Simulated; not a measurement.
# The substitutional impurity Sb_Si in SiC (F-43m) at charge 0, part 2 of 2

One charge state (0) of a substitutional impurity in SiC (F-43m), run in a cell of 54 host atoms with 1 Si taken out and 1 Sb put in.

Plane-wave PAW DFT, r2SCAN; relaxation and single points of a defect supercell.

So far: The starting structure; Geometry, r2SCAN.

### 3. Levels and charges at this geometry

Level of this step: plane-wave PAW DFT, r2SCAN; single point of a neutral defect supercell on the structure relaxed with r2SCAN; PAW set soft_1.

This run also reports how far each state near the gap is spread, and the spin density at the nuclei.

Contents of q0_M1.point/input.yaml:

```yaml
crystal:
  checkpoint: "../q0_M1.relax.run"
  host: checkpoint
basis:
  ecutwfc: 500
  xc_grid: 2
hamiltonian:
  xc: r2scan
  pseudopotentials: { kind: paw, paw: { folder: soft_1 } }
kpoints:
  mp_grid: { grid: [2, 2, 2], shift: [0.5, 0.5, 0.5] }
magnetization:
  spin_polarized: true
  initial_magnetization: 1
  spin_locking: { lock_magnetization: hard }
scf:
  occupations: { method: fixed }
  max_iter: 60
output:
  forces: true
  eigenvalues: true
  charged_corrections:
    epsilon: 7.06
    static_epsilon: 10.43
    defect_position: [0.333333, 0.666667, 0.666667]
  eigenstates: { localisation: true }
  populations: true
  efg: {}
checkpoint:
  read: "../q0_M1.relax.run"
  write: "../q0_M1.point.run"
  compress: false
  write_wavefunctions: false
  write_every: 100000
```

The run is started by

```bash
$ dft run input.yaml --threads 4 --pin off --max-ram 7536MiB --backend cpu --events-out ev --progress --plain --runs-dir out
```

Numbers of over 12 decimals in the logs are rounded to 6 here.

Log:

```text
[...]
crystal.checkpoint: the structure is that of <dir>, a `relax` run, at its step 5: its result, under r2scan at a charge of 0 e; 54 atoms read, 0 with a starting moment; crystal.structure_sha256 for this input is
Sb: output.efg is read without spin–orbit coupling, which moves field gradients at and beside such atoms by some per cent and up to a factor of two; PAW files take it under magnetization.noncollinear and magnetization.spin_orbit
[...]
Crystal: 54 atoms, lattice volume = 558.142 Å³
Basis set: ecut = 500 eV, 14163 PW (Γ), exchange–correlation on 144×144×144 points (8 copies of the dense FFT grid, shifted against one another)
Bands: 168, of which v1, the nominal top of the filled ones, is band 114 counted from 1 (113 counted from 0)
Symmetry: 1 space group operations
[...]
k-points: 4 of 8 (time reversal used)
[...]
Stability of the state it starts from, as read at its close in the collinear treatment: not read, because the mixer in use, unlike msr1, does not test its closes by its own steps (another_mixer); its run was given moments
Starting moments: Σ|m| = 1 μB on 54 of 54 sites; this step starts from the density that it was given
[...]
SCF iter   1: F=—  HF=-29921.390503 eV  |F-HF|=—  |Δ(HF+E_count)|=         —  Δρ=6.37e-7 (↑6.37e-7 ↓6.37e-7)  dr2=6.96e-9  dr2_τ=3.25e-11  dr2_m=1.72e-12  M=1.000 μB ∫|m|=1.035 μB  β_m=1.20  ethr=9.74e-12  ⟨swp⟩=3.1  Hψ=3167  notcnv=0
[...]
SCF iter   2: F=-29921.390503 eV  HF=-29921.390503 eV  |F-HF|=2.68e-9  |Δ(HF+E_count)|=   2.13e-9  Δρ=4.90e-7 (↑4.90e-7 ↓4.89e-7)  dr2=4.16e-9  dr2_τ=1.93e-11  dr2_m=1.96e-13  M=1.000 μB ∫|m|=1.035 μB  ethr=3.07e-12  ⟨swp⟩=2.0  Hψ=2137  notcnv=0
SCF 1 converged in 2 iterations: F = -29921.390503 eV  dr2 = 4.16e-9
[...]
this state was not tested for a lower state beside it, because the mixer in use, unlike msr1, does not test its closes by its own steps (another_mixer; see scf.mixing.algorithm and scf.lower_state_search)
SCF converged after 2 iterations
Magnetization: 1.0000 μB (114.0000 up, 113.0000 down)
Absolute magnetization: 1.0391 μB (∫|ρ↑−ρ↓|, with the PAW one-centre terms)
[...]
Per-site moments (μB) at R_I (Å): [(0.00421234, 0.777481), (0.00158573, 0.776725), (0.00413084, 0.776725), [... 51 left out ...]
Free energy (F): -29921.390503 eV
[...]
Internal energy: -29921.390503 eV  (E = F + TS)
E sigma→0 (E₀):  -29921.390503 eV
Fermi energy:    12.158307 (↑ 12.377370, ↓ 9.622455) eV
[...]
--- Forces (eV/Å), atoms counted from 1 ---
  atom   1  Si    -0.01013180     0.00505251    -0.00183343
  atom   2  C     -0.00005641    -0.00021997     0.00227061
  [... 2 atoms left out ...]
  atom   5  Si    -0.00149635     0.00124284     0.00269951
  [... 11 atoms left out ...]
  atom  17  Si     0.00183543    -0.00768602    -0.00178255
  atom  18  C     -0.00459419    -0.00051434     0.00216817
  [... 2 atoms left out ...]
  atom  21  Si    -0.00496653     0.01120726    -0.00490108
  [... 7 atoms left out ...]
  atom  29  Si    -0.01027542    -0.00104054    -0.00037596
  atom  30  C      0.00491757     0.00057179    -0.00234983
  [... 2 atoms left out ...]
  atom  33  Si    -0.00519048    -0.00156363     0.00935269
  atom  34  C      0.00033824    -0.00412555     0.00476242
  atom  35  Sb     0.00468677     0.00393897     0.00748504
  atom  36  C      0.00659701     0.00678894     0.01142539
  [... 18 atoms left out ...]
  max |Σ_I F_I| component: 7.95e-3 eV/Å
--- PAW observables at the nuclei: V_zz in 10²¹ V/m², potentials from the cell's mean, atoms counted from 1 ---
  [... 8 lines on atoms farther from the defect left out ...]
  atom   5  Si V_zz =    -0.965150   η = 0.7133   by run symmetry: allowed
            electrostatic potential = -1362.028811 V   contact ρ = 12850.584121 e/Å³   contact ρ_s (e/Å³): all electrons +0.028936, valence +0.026942
  [... 22 lines on atoms farther from the defect left out ...]
  atom  17  Si V_zz =    -0.938147   η = 0.9317   by run symmetry: allowed
[...]
atom  18  C  V_zz =    +1.997784   η = 0.0275   by run symmetry: allowed
[...]
atom  21  Si V_zz =    -0.965549   η = 0.7284   by run symmetry: allowed
[...]
atom  29  Si V_zz =    -0.938200   η = 0.9243   by run symmetry: allowed
[...]
atom  30  C  V_zz =    +1.998006   η = 0.0268   by run symmetry: allowed
[...]
atom  33  Si V_zz =    -0.934827   η = 0.9479   by run symmetry: allowed
[...]
atom  34  C  V_zz =    +1.998271   η = 0.0262   by run symmetry: allowed
[...]
atom  35  Sb V_zz =    +0.046401   η = 0.8140   by run symmetry: allowed
[...]
atom  36  C  V_zz =    +2.009435   η = 0.0011   by run symmetry: allowed
[...]
--- Band table (eV; the first three rows and the last of 8) ---
[...]
[... further k-points left out ...]
--- Löwdin populations: 54 sites ---
  site symbol       q [e]    m [muB]
     0     Si      2.9550     0.0229
     1      C      4.9741     0.0064
  [... 2 atoms left out ...]
     4     Si      2.9553     0.0251
  [... 11 atoms left out ...]
    16     Si      2.9568     0.0258
    17      C      4.9923     0.0129
  [... 2 atoms left out ...]
    20     Si      2.9554     0.0250
  [... 7 atoms left out ...]
    28     Si      2.9569     0.0258
    29      C      4.9924     0.0129
  [... 2 atoms left out ...]
    32     Si      2.9570     0.0258
    33      C      4.9922     0.0129
    34     Sb     13.4418     0.0344
    35      C      4.9955     0.0186
  [... 18 atoms left out ...]
  spilling = 0.010141 (of n_electrons = 227.000000)
```

It took 60 s on 4 threads of Intel Xeon Platinum 8259CL at 2.50GHz (Skylake/Cascade Lake), shared host; peak memory 2.9 GiB.

States next to the filling edge at the first k-point, on the run's own zero (eigenstates.tsv). The participation number counts the atoms that a state is spread over, of 54; bands count from 0.

```csv
spin,band,energy (eV),occupation,participation,largest share on,share
down,107,8.877,1.00,37.1,C28,0.06
down,108,8.973,1.00,41.8,C38,0.04
down,109,9.088,1.00,41.5,C10,0.04
down,110,9.088,1.00,41.5,C50,0.04
down,111,9.622,1.00,40.7,C44,0.03
down,112,9.623,1.00,40.7,C2,0.03
down,113,12.520,0.00,49.2,Sb35,0.04
down,114,12.604,0.00,50.0,Sb35,0.03
down,115,12.604,0.00,50.0,Sb35,0.03
down,116,13.243,0.00,47.5,Sb35,0.05
down,117,13.346,0.00,50.0,Sb35,0.04
up,108,8.955,1.00,41.7,C38,0.04
up,109,9.080,1.00,41.6,C10,0.04
up,110,9.080,1.00,41.6,C50,0.04
up,111,9.613,1.00,40.7,C44,0.03
up,112,9.613,1.00,40.7,C2,0.03
up,113,12.377,1.00,49.0,Sb35,0.04
up,114,12.510,0.00,50.0,Sb35,0.03
up,115,12.510,0.00,50.0,Sb35,0.03
up,116,13.125,0.00,47.2,Sb35,0.05
up,117,13.264,0.00,49.8,Sb35,0.04
up,118,13.264,0.00,49.7,Sb35,0.04
```

Valence electrons by atom (Löwdin), nearest atoms first, with the excess over far atoms of the same element, which can also hold differences between inequivalent host sites (the log counts sites from 0):

```csv
atom,distance from the centre (Å),electrons,excess
Sb35,0.01,13.442,-
C34,2.05,4.992,0.014
C18,2.05,4.992,0.014
C36,2.05,4.996,0.017
C30,2.06,4.992,0.014
Si17,3.12,2.957,0.004
Si33,3.12,2.957,0.004
Si5,3.12,2.955,0.002
```

The atoms' spheres hold 0.17 of the 1 μB, none over 0.01 μB.

Contact couplings A = (2/3) μ0 ge μB gN μN ρs / (2S h), for each element's most abundant magnetic isotope:

```csv
atom,isotope,distance from the centre (Å),contact spin density (e/Å³),A (MHz)
Sb35,121Sb,0.01,0.277,44.2
C36,13C,2.05,0.249,41.5
C30,13C,2.06,0.193,32.1
C34,13C,2.05,0.193,32.1
C18,13C,2.05,0.192,32.0
C10,13C,5.65,0.176,29.4
C38,13C,5.66,0.171,28.4
C8,13C,3.61,0.126,21.1
C4,13C,3.60,0.126,21.0
C46,13C,3.61,0.126,21.0
```

From the caveats of place-levels on the r2SCAN run of this state at a 2×2×2 shifted mesh, each cut to its opening words:

- charge 0 (1 μB): a band-filling correction moves a carrier to the host's band edge, which changes its energy by -0.255 eV
- charge 0 (1 μB): flagged: stability check not made

### 4. Outcome

| Quantity | Value |
| --- | --- |
| charge | 0 |
| total moment | 1.00 μB, locked in the input |
| energy gained in the first finished relaxation of this state as set up | 3.63 eV, from the randomly displaced start |
| largest displacement from the ideal sites | 0.16 Å |
| neighbours of Sb35 | C 2.05, C 2.05, C 2.05, C 2.05, Si 3.12, Si 3.12, Si 3.12, Si 3.12, Si 3.12, Si 3.12, Si 3.12, Si 3.12, Si 3.12, Si 3.13 Å |
| move of Sb35 off its site | 0.01 Å |
| states at the filling edge | highest filled above lowest empty |

What this shows: At charge 0 the cell relaxes by 3.63 eV from its start (a figure that depends in part on that start) in its first finished relaxation; after the last one (r2SCAN) atoms stand up to 0.16 Å from the ideal sites. place-levels (r2SCAN) holds charge 0 at 1 μB, and puts (+1/0) at 1.76 eV (with band filling) (no change of the lowest state) and (0/−1) at 1.75 eV (with band filling) (no change of the lowest state) above the valence top, with a gap of 1.71 eV. The energy fell by 3.626 eV from the randomly displaced start; against the sites as typed, C30 ends farthest off, by 0.16 Å, once the mean shift is taken out. Under r2SCAN at a 2×2×2 shifted mesh, the highest filled level lies above the lowest empty one, over k-points or spin channels, which fixed occupations don't describe. Under r2SCAN at a 2×2×2 shifted mesh, the place-levels run that reads this state adds a band-filling term of -0.26 eV, which it does where it finds carriers beyond a band edge of the host. Under r2SCAN the spin or a carrier reads as spread out; as far as it is, those hyperfine couplings shrink as the cell grows and aren't those of a centre alone. Keep in mind: r2SCAN makes the gap too small and tends to spread out bound carriers; spin–orbit coupling, which can matter with heavy atoms, is left out.

[Logs are printed without paths, hosts, clocks, repeated set-up lines and the standing remarks that a program may print on its own settings, such as how far it seeks lower states.]

[Hosts, paths, dates, database ids (printed as entryN), source tags and the programs' standing remarks are cut or masked in the printed files.]

[A defect's name tells the site on which it was built; relaxed atoms can leave that site.]

[For some hosts the program warned that the k-mesh of the response run may be too coarse for force constants and the static dielectric constant; such warnings are not shown here.]
